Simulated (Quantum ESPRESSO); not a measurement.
## ZrB2 (P6/mmm): pw.x, ph.x and EPW

Aim: the electron–phonon coupling and the phonon-limited resistivity of ZrB2 (P6/mmm), by Wannier interpolation to fine meshes.

Program: Quantum ESPRESSO 7.5. Level of theory: DFT PBE, scalar-relativistic, plane waves, PseudoDojo 0.4.1 norm-conserving pseudopotentials. Results are calculated unless marked as measured.

This is a report of a sequence of runs, with most program output left out.

**1. The structure**

It takes space group P6/mmm (No. 191, hexagonal). Conventional cell: a = 3.170 Å, b = 3.170 Å, c = 3.533 Å, α = 90.00°, β = 90.00°, γ = 120.00°. Zr has 12 B at 2.54 Å nearest. B has 3 B at 1.83 Å and 6 Zr at 2.54 Å nearest. Farther neighbours are not listed.

**2. Relaxation**

The cell is relaxed under the functional used for all that follows.

The input, relax.in:

```
&control
   calculation = 'vc-relax'
   prefix = 'x'
   outdir = './tmp'
   pseudo_dir = './pseudo'
   tprnfor = .true.
   tstress = .true.
   etot_conv_thr = 1.0d-05
   forc_conv_thr = 4.0d-04
/
&system
   ibrav = 0
   nat = 3
   ntyp = 2
   ecutwfc = 76.0
   occupations = 'smearing'
   smearing = 'mv'
   degauss = 0.02
/
&electrons
   conv_thr = 1.0d-11
/
&ions
/
&cell
   press_conv_thr = 0.4
/
ATOMIC_SPECIES
 Zr     91.2240  Zr.upf
 B      10.8100  B.upf
CELL_PARAMETERS angstrom
     3.170000000    0.000000000    0.000000000
    -1.585000000    2.745300530    0.000000000
     0.000000000    0.000000000    3.533000000
ATOMIC_POSITIONS crystal
 Zr     0.000000000   0.000000000   0.000000000
 B      0.333333333   0.666666667   0.500000000
 B      0.666666667   0.333333333   0.500000000
K_POINTS automatic
 9 9 6 0 0 0
```

The run is started by

```
$ OMP_NUM_THREADS=1 mpirun -n 8 pw.x -nk 8 -in relax.in > relax.out
```

Run time: 15 s. Hardware: 8 MPI ranks of Arm Neoverse V2, shared host; 2 min of CPU time.

Numbers from this step:

- free energy: -1540.5541 eV
- pressure: 0.009667 GPa
- volume per atom: 10.28 Å³/atom

The volume ends at 10.28 Å³ an atom, +0.3 % from the start.

**3. Ground state**

Linear response needs a tightly converged ground state.

The input, scf.in:

```
&control
   calculation = 'scf'
   prefix = 'x'
   outdir = './tmp'
   pseudo_dir = './pseudo'
   tprnfor = .true.
   tstress = .true.
/
&system
   ibrav = 0
   nat = 3
   ntyp = 2
   ecutwfc = 76.0
   occupations = 'smearing'
   smearing = 'mv'
   degauss = 0.02
/
&electrons
   conv_thr = 1.0d-12
/
ATOMIC_SPECIES
 Zr     91.2240  Zr.upf
 B      10.8100  B.upf
CELL_PARAMETERS angstrom
     3.172264100    0.000000000    0.000000000
    -1.586132100    2.747261300    0.000000000
     0.000000000    0.000000000    3.540224100
ATOMIC_POSITIONS crystal
 Zr     0.000000000   0.000000000   0.000000000
 B      0.333333300   0.666666700   0.500000000
 B      0.666666700   0.333333300   0.500000000
K_POINTS automatic
 9 9 6 0 0 0
```

The run is started by

```
$ OMP_NUM_THREADS=1 mpirun -n 8 pw.x -nk 8 -in scf.in > scf.out
```

It took 4.3 s on 8 MPI ranks; 34 s of CPU time.

Numbers from this step:

- Fermi energy: 15.90 eV

The Fermi level lies at 15.90 eV and the pressure is 0.0097 GPa.

**4. Phonons on the coarse mesh**

ph.x gives the dynamical matrices and the changes of the potential on a coarse q mesh, which EPW interpolates.

The input, ph.in:

```
phonons
&inputph
   prefix = 'x'
   outdir = './tmp'
   tr2_ph = 1.0d-14
   fildyn = 'x.dyn'
   fildvscf = 'dvscf'
   ldisp = .true.
   nq1 = 3
   nq2 = 3
   nq3 = 2
   alpha_mix(1) = 0.5
   amass(1) = 91.224
   amass(2) = 10.81
/
```

The run is started by

```
$ OMP_NUM_THREADS=1 mpirun -n 8 ph.x -nk 8 -in ph.in > ph.out
```

Elapsed: 9.7 min, on 8 MPI ranks; 77 min of CPU time.

This step gave:

```
lowest frequency off the zone centre                                            : 198.3 cm⁻¹
largest magnitude of the acoustic modes at the zone centre, before the sum rule : 7.203 cm⁻¹
```

Frequencies at the irreducible wavevectors:

```csv
q1,q2,q3,star,mode 1 (cm⁻¹),mode 2 (cm⁻¹),mode 3 (cm⁻¹),mode 4 (cm⁻¹),mode 5 (cm⁻¹),mode 6 (cm⁻¹),mode 7 (cm⁻¹),mode 8 (cm⁻¹),mode 9 (cm⁻¹)
0,0,0,1,3.6,7.2,7.2,447.3,447.3,466.9,530.2,762.2,762.2
0,0,0.5,1,209.5,209.5,241.2,403.1,403.1,495.4,618.1,770.9,770.9
0,0.3333,0,6,198.3,202.4,259.1,487.2,504.6,542.5,592.1,702.1,758.9
0,0.3333,0.5,6,221.7,236.7,238.9,487.7,525.9,581.2,600.1,723.4,746.8
0.3333,0.3333,0,2,241,259.3,259.3,536.8,536.8,628.3,640.7,640.7,732.5
0.3333,0.3333,0.5,2,231.4,251.8,251.8,559.2,559.2,620.8,641.5,641.5,716.9
```

The lowest mode off the zone centre lies at 198 cm⁻¹ and the highest of all solved modes at 771 cm⁻¹, so the solved wavevectors are stable. The acoustic modes at the centre lie within 7.2 cm⁻¹ of zero before the sum rule is imposed.

**5. Bands for the check**

Bands on a path serve later as the test of the Wannier interpolation; inside the frozen window, points that lie on the coarse mesh match by construction, and those between them test it.

The input, bands.in:

```
&control
   calculation = 'bands'
   prefix = 'x'
   outdir = './tmp'
   pseudo_dir = './pseudo'
   verbosity = 'high'
/
&system
   ibrav = 0
   nat = 3
   ntyp = 2
   ecutwfc = 76.0
   occupations = 'smearing'
   smearing = 'mv'
   degauss = 0.02
   nbnd = 52
/
&electrons
   conv_thr = 1.0d-10
/
ATOMIC_SPECIES
 Zr     91.2240  Zr.upf
 B      10.8100  B.upf
CELL_PARAMETERS angstrom
     3.172264100    0.000000000    0.000000000
    -1.586132100    2.747261300    0.000000000
     0.000000000    0.000000000    3.540224100
ATOMIC_POSITIONS crystal
 Zr     0.000000000   0.000000000   0.000000000
 B      0.333333300   0.666666700   0.500000000
 B      0.666666700   0.333333300   0.500000000
K_POINTS crystal
44
 0.00000000 0.00000000 0.00000000 0.02272727
 0.05000000 -0.00000000 0.00000000 0.02272727
 0.10000000 -0.00000000 0.00000000 0.02272727
 0.15000000 -0.00000000 0.00000000 0.02272727
[the list of k-points goes on]
```

The run is started by

```
$ OMP_NUM_THREADS=1 mpirun -n 8 pw.x -nk 8 -in bands.in > bands.out
```

Run time: 9.7 s. Hardware: 8 MPI ranks.

**6. States on the coarse mesh**

Wannier functions need the states on a full uniform k mesh, and the couplings need it to be a multiple of the q mesh.

The input, nscf.in:

```
&control
   calculation = 'nscf'
   prefix = 'x'
   outdir = './tmp'
   pseudo_dir = './pseudo'
   verbosity = 'high'
/
&system
   ibrav = 0
   nat = 3
   ntyp = 2
   ecutwfc = 76.0
   occupations = 'smearing'
   smearing = 'mv'
   degauss = 0.02
   nbnd = 52
/
&electrons
   conv_thr = 1.0d-11
/
ATOMIC_SPECIES
 Zr     91.2240  Zr.upf
 B      10.8100  B.upf
CELL_PARAMETERS angstrom
     3.172264100    0.000000000    0.000000000
    -1.586132100    2.747261300    0.000000000
     0.000000000    0.000000000    3.540224100
ATOMIC_POSITIONS crystal
 Zr     0.000000000   0.000000000   0.000000000
 B      0.333333300   0.666666700   0.500000000
 B      0.666666700   0.333333300   0.500000000
K_POINTS crystal
486
 0.00000000 0.00000000 0.00000000 0.00205761
 0.00000000 0.00000000 0.16666667 0.00205761
 0.00000000 0.00000000 0.33333333 0.00205761
 0.00000000 0.00000000 0.50000000 0.00205761
[the list of k-points goes on]
```

The run is started by

```
$ OMP_NUM_THREADS=1 mpirun -n 8 pw.x -nk 8 -in nscf.in > nscf.out
```

Elapsed: 100 s, on 8 MPI ranks; 13 min of CPU time.

**7. Wannier functions and couplings**

Projections Zr s, d and B s, p start 14 Wannier functions; states up to 2.5 eV over the Fermi level are frozen, and the projected functions are kept without the localisation step. Hamiltonian, force constants and couplings go to real space.

The input, epw1.in:

```
--
&inputepw
   prefix = 'x'
   outdir = './tmp'
   dvscf_dir = './save'
   elph = .true.
   etf_mem = 1
   nbndsub = 14
   bands_skipped = 'exclude_bands = 1-4'
   use_ws = .true.
   vme = 'wannier'
   asr_typ = 'crystal'
   nk1 = 9
   nk2 = 9
   nk3 = 6
   nq1 = 3
   nq2 = 3
   nq3 = 2
   amass(1) = 91.224
   amass(2) = 10.81
   epwwrite = .true.
   epwread = .false.
   wannierize = .true.
   num_iter = 0
   dis_win_max = 55.9
   dis_froz_max = 18.399
   proj(1) = 'Zr:s;d'
   proj(2) = 'B:s;p'
   wdata(1) = 'dis_num_iter = 600'
   wdata(2) = 'guiding_centres = .true.'
   wdata(3) = 'num_print_cycles = 50'
   wdata(4) = 'dis_mix_ratio = 0.7'
   band_plot = .true.
   filkf = 'path.dat'
   filqf = 'path.dat'
   fsthick = 100.0
   efermi_read = .true.
   fermi_energy = 15.8986
/
```

The run is started by

```
$ OMP_NUM_THREADS=1 mpirun -n 8 epw.x -nk 8 -in epw1.in > epw1.out
```

Run time: 12 min. Hardware: 8 MPI ranks.

Numbers from this step:

```yaml
r_m_s_error_of_the_interpolated_bands_from_2_ev_under_to_1_ev_over_the_fermi_level: 16.2 meV
largest_error_in_that_range: 53.9 meV
lowest_interpolated_frequency_on_the_path: 0 cm⁻¹
```

The electronic bands at the labelled points (eV, zero at the Fermi level; # counts the bands kept):

```csv
point,#2,#3,#4,#5,#6,#7,#8,#9
Γ,-2.71,-2.71,-2.66,-2.45,3.30,3.30,4.06,4.06
halfway,-5.25,-3.36,-2.82,-2.08,2.07,2.71,3.38,3.55
M,-8.60,-3.98,-3.15,-2.75,2.15,2.21,4.82,4.88
0.60 of the way,-8.34,-5.61,-3.46,-1.08,-0.31,2.65,4.05,6.26
K,-7.86,-6.99,-2.54,-2.54,1.48,1.48,3.07,8.38
0.45 of the way,-5.77,-4.17,-3.50,-0.94,0.91,1.20,4.49,5.88
Γ,-2.71,-2.71,-2.66,-2.45,3.30,3.30,4.06,4.06
0.43 of the way,-4.89,-2.28,-2.28,-0.38,1.51,1.51,2.87,2.87
A,-7.04,-1.05,-1.05,0.26,0.26,0.69,0.69,1.71
halfway,-5.47,-4.82,-3.61,-1.66,2.36,2.58,2.59,4.05
L,-7.09,-4.69,-4.20,-2.10,3.62,4.01,5.19,6.10
```

The same for Wannier interpolation:

```csv
point,#2,#3,#4,#5,#6,#7,#8,#9
Γ,-2.71,-2.71,-2.66,-2.45,3.64,3.64,4.08,4.08
M,-8.61,-3.99,-3.14,-2.75,2.11,2.22,4.91,5.20
K,-7.86,-6.99,-2.54,-2.54,1.48,1.48,3.37,8.70
Γ,-2.71,-2.71,-2.66,-2.45,3.64,3.64,4.08,4.08
A,-7.04,-1.05,-1.05,0.26,0.26,0.69,0.69,1.71
L,-7.10,-4.70,-4.21,-2.11,3.71,5.35,5.74,6.99
```

Phonon branches along the path, in cm⁻¹:

```csv
point,branch 1,branch 2,branch 3,branch 4,branch 5,branch 6,branch 7,branch 8,branch 9
Γ,0,0,0,447,447,467,530,762,762
halfway,166,168,229,468,491,531,539,724,766
M,222,230,279,514,522,543,675,682,724
0.60 of the way,237,240,272,528,542,566,650,689,721
K,241,259,259,537,537,628,641,641,732
0.45 of the way,197,198,251,496,502,542,566,721,751
Γ,0,0,0,447,447,467,530,762,762
0.43 of the way,121,121,152,433,433,478,566,766,766
A,209,209,241,403,403,495,618,771,771
halfway,223,228,229,462,515,523,609,739,760
L,224,243,250,511,540,586,655,708,714
```

Near the Fermi level the interpolated bands miss those of pw.x by 16 meV r.m.s. and 54 meV at most, each level matched to the nearest interpolated one; the r.m.s. value is under the 60 meV set for going on.

**8. Coupling and Tc: fine k 16×16×12, q 8×8×6, width 0.15 eV, window 0.61 eV**

The couplings are interpolated to a fine mesh near the Fermi level; their sum gives α²F and λ, and the linearised gap equation gives Tc.

The input, a2f-1.in:

```
--
&inputepw
   prefix = 'x'
   outdir = './tmp'
   dvscf_dir = './save'
   elph = .true.
   etf_mem = 1
   nbndsub = 14
   bands_skipped = 'exclude_bands = 1-4'
   use_ws = .true.
   vme = 'wannier'
   asr_typ = 'crystal'
   nk1 = 9
   nk2 = 9
   nk3 = 6
   nq1 = 3
   nq2 = 3
   nq3 = 2
   amass(1) = 91.224
   amass(2) = 10.81
   epwwrite = .false.
   epwread = .true.
   wannierize = .false.
   nkf1 = 16
   nkf2 = 16
   nkf3 = 12
   nqf1 = 8
   nqf2 = 8
   nqf3 = 6
   mp_mesh_k = .true.
   ephwrite = .true.
   eliashberg = .true.
   liso = .true.
   limag = .true.
   tc_linear = .true.
   tc_linear_solver = 'lapack'
   fsthick = 0.61
   degaussw = 0.15
   degaussq = 0.5
   nqstep = 500
   muc = 0.13
   wscut = 0.3
   nsiter = 500
   nstemp = 7
   temps = 0.5 1.0 2.0 4.0 8.0 16.0 32.0
/
```

The run is started by

```
$ OMP_NUM_THREADS=1 mpirun -n 8 epw.x -nk 8 -in a2f-1.in > a2f-1.out
```

Elapsed: 81 s, on 8 MPI ranks; 11 min of CPU time.

**9. Resistivity: fine k 20×20×14, q 10×10×7, adaptive width, window 0.32 eV**

The Boltzmann equation is solved by iteration on a fine mesh; only states within the window around the Fermi level enter.

The input, bte-1.in:

```
--
&inputepw
   prefix = 'x'
   outdir = './tmp'
   dvscf_dir = './save'
   elph = .true.
   etf_mem = 1
   nbndsub = 14
   bands_skipped = 'exclude_bands = 1-4'
   use_ws = .true.
   vme = 'wannier'
   asr_typ = 'crystal'
   nk1 = 9
   nk2 = 9
   nk3 = 6
   nq1 = 3
   nq2 = 3
   nq3 = 2
   amass(1) = 91.224
   amass(2) = 10.81
   epwwrite = .false.
   epwread = .true.
   wannierize = .false.
   nkf1 = 20
   nkf2 = 20
   nkf3 = 14
   nqf1 = 10
   nqf2 = 10
   nqf3 = 7
   mp_mesh_k = .true.
   scattering = .true.
   iterative_bte = .true.
   epmatkqread = .false.
   assume_metal = .true.
   int_mob = .false.
   carrier = .false.
   ngaussw = -99
   mob_maxiter = 200
   broyden_beta = 0.7
   fsthick = 0.32
   degaussw = 0.0
   nstemp = 6
   temps = 150 200 273 300 400 500
   restart = .false.
   selecqread = .false.
/
```

The run is started by

```
$ OMP_NUM_THREADS=1 mpirun -n 8 epw.x -nk 8 -in bte-1.in > bte-1.out
```

Run time: 99 s. Hardware: 8 MPI ranks; 13 min of CPU time.

This step gave:

```
iterations           : 20
resistivity at 300 K : 11.91 μΩ cm
```

Resistivity, by row:

```csv
T (K),rho_xx (μΩ cm),rho_yy,rho_zz,"relaxation-time approximation, mean of the axes (μΩ cm)"
150,12.87,12.87,12.07,12
200,11.6,11.6,11.61,11.03
273,11.18,11.18,12.62,11.05
300,11.25,11.25,13.23,11.28
400,12,12,15.65,12.49
500,13.15,13.15,17.97,13.94
```

ρ(300 K) = 11.9 μΩ cm, mean of the axes; the relaxation-time start gave 11.3. One mesh does not show convergence. The largest adaptive width printed is 0.42 eV, against a window of 0.32 eV outside which no state is counted.

**10. Coupling and Tc, input with a fault, fine q mesh 14×14×10, fine mesh 14×14×10**

Another input is tried.

The input, bad.in:

```
--
&inputepw
   prefix = 'x'
   outdir = './tmp'
   dvscf_dir = './save'
   elph = .true.
   etf_mem = 1
   nbndsub = 14
   bands_skipped = 'exclude_bands = 1-4'
   use_ws = .true.
   vme = 'wannier'
   asr_typ = 'crystal'
   nk1 = 9
   nk2 = 9
   nk3 = 6
   nq1 = 3
   nq2 = 3
   nq3 = 2
   amass(1) = 91.224
   amass(2) = 10.81
   epwwrite = .false.
   epwread = .true.
   wannierize = .false.
   nkf1 = 14
   nkf2 = 14
   nkf3 = 10
   nqf1 = 14
   nqf2 = 14
   nqf3 = 10
   mp_mesh_k = .true.
   ephwrite = .true.
   eliashberg = .true.
   liso = .true.
   limag = .true.
   tc_linear = .true.
   tc_linear_solver = 'lapack'
   fsthick = 0.4
   degaussw = 0.6
   degaussq = 0.5
   nqstep = 500
   muc = 0.13
   wscut = 0.3
   nsiter = 500
   nstemp = 7
   temps = 0.5 1.0 2.0 4.0 8.0 16.0 32.0
/
```

The run is started by

```
$ OMP_NUM_THREADS=1 mpirun -n 8 epw.x -nk 8 -in bad.in > bad.out
```

It took 0.52 s on 8 MPI ranks.

The input was rejected at the start.

The program's message: “Error in routine readin (1): degaussw too close to fsthick”

The fault put into the input: a delta width larger than the window.

**11. Resistivity: fine k 26×26×20, q 13×13×10, adaptive width, window 0.32 eV**

At these temperatures only states within a few k_B T of the Fermi level carry current, so the mesh must be dense; it is refined.

The input, bte-2.in:

```
--
&inputepw
   prefix = 'x'
   outdir = './tmp'
   dvscf_dir = './save'
   elph = .true.
   etf_mem = 1
   nbndsub = 14
   bands_skipped = 'exclude_bands = 1-4'
   use_ws = .true.
   vme = 'wannier'
   asr_typ = 'crystal'
   nk1 = 9
   nk2 = 9
   nk3 = 6
   nq1 = 3
   nq2 = 3
   nq3 = 2
   amass(1) = 91.224
   amass(2) = 10.81
   epwwrite = .false.
   epwread = .true.
   wannierize = .false.
   nkf1 = 26
   nkf2 = 26
   nkf3 = 20
   nqf1 = 13
   nqf2 = 13
   nqf3 = 10
   mp_mesh_k = .true.
   scattering = .true.
   iterative_bte = .true.
   epmatkqread = .false.
   assume_metal = .true.
   int_mob = .false.
   carrier = .false.
   ngaussw = -99
   mob_maxiter = 200
   broyden_beta = 0.7
   fsthick = 0.32
   degaussw = 0.0
   nstemp = 6
   temps = 150 200 273 300 400 500
   restart = .false.
   selecqread = .false.
/
```

The run is started by

```
$ OMP_NUM_THREADS=1 mpirun -n 8 epw.x -nk 8 -in bte-2.in > bte-2.out
```

The job ended after 4.7 min (8 MPI ranks; 38 min of CPU time).

This step gave:

- iterations: 18
- resistivity at 300 K: 7.845 μΩ cm

[end of part 1 of 2]

[The logs of pw.x and epw.x are selected lines.]

[Logs are printed without paths, hosts, clocks, repeated set-up lines and the standing remarks that a program may print on its own settings, such as how far it seeks lower states.]

[Hosts, paths, dates, database ids (printed as entryN), source tags and the programs' standing remarks are cut or masked in the printed files.]
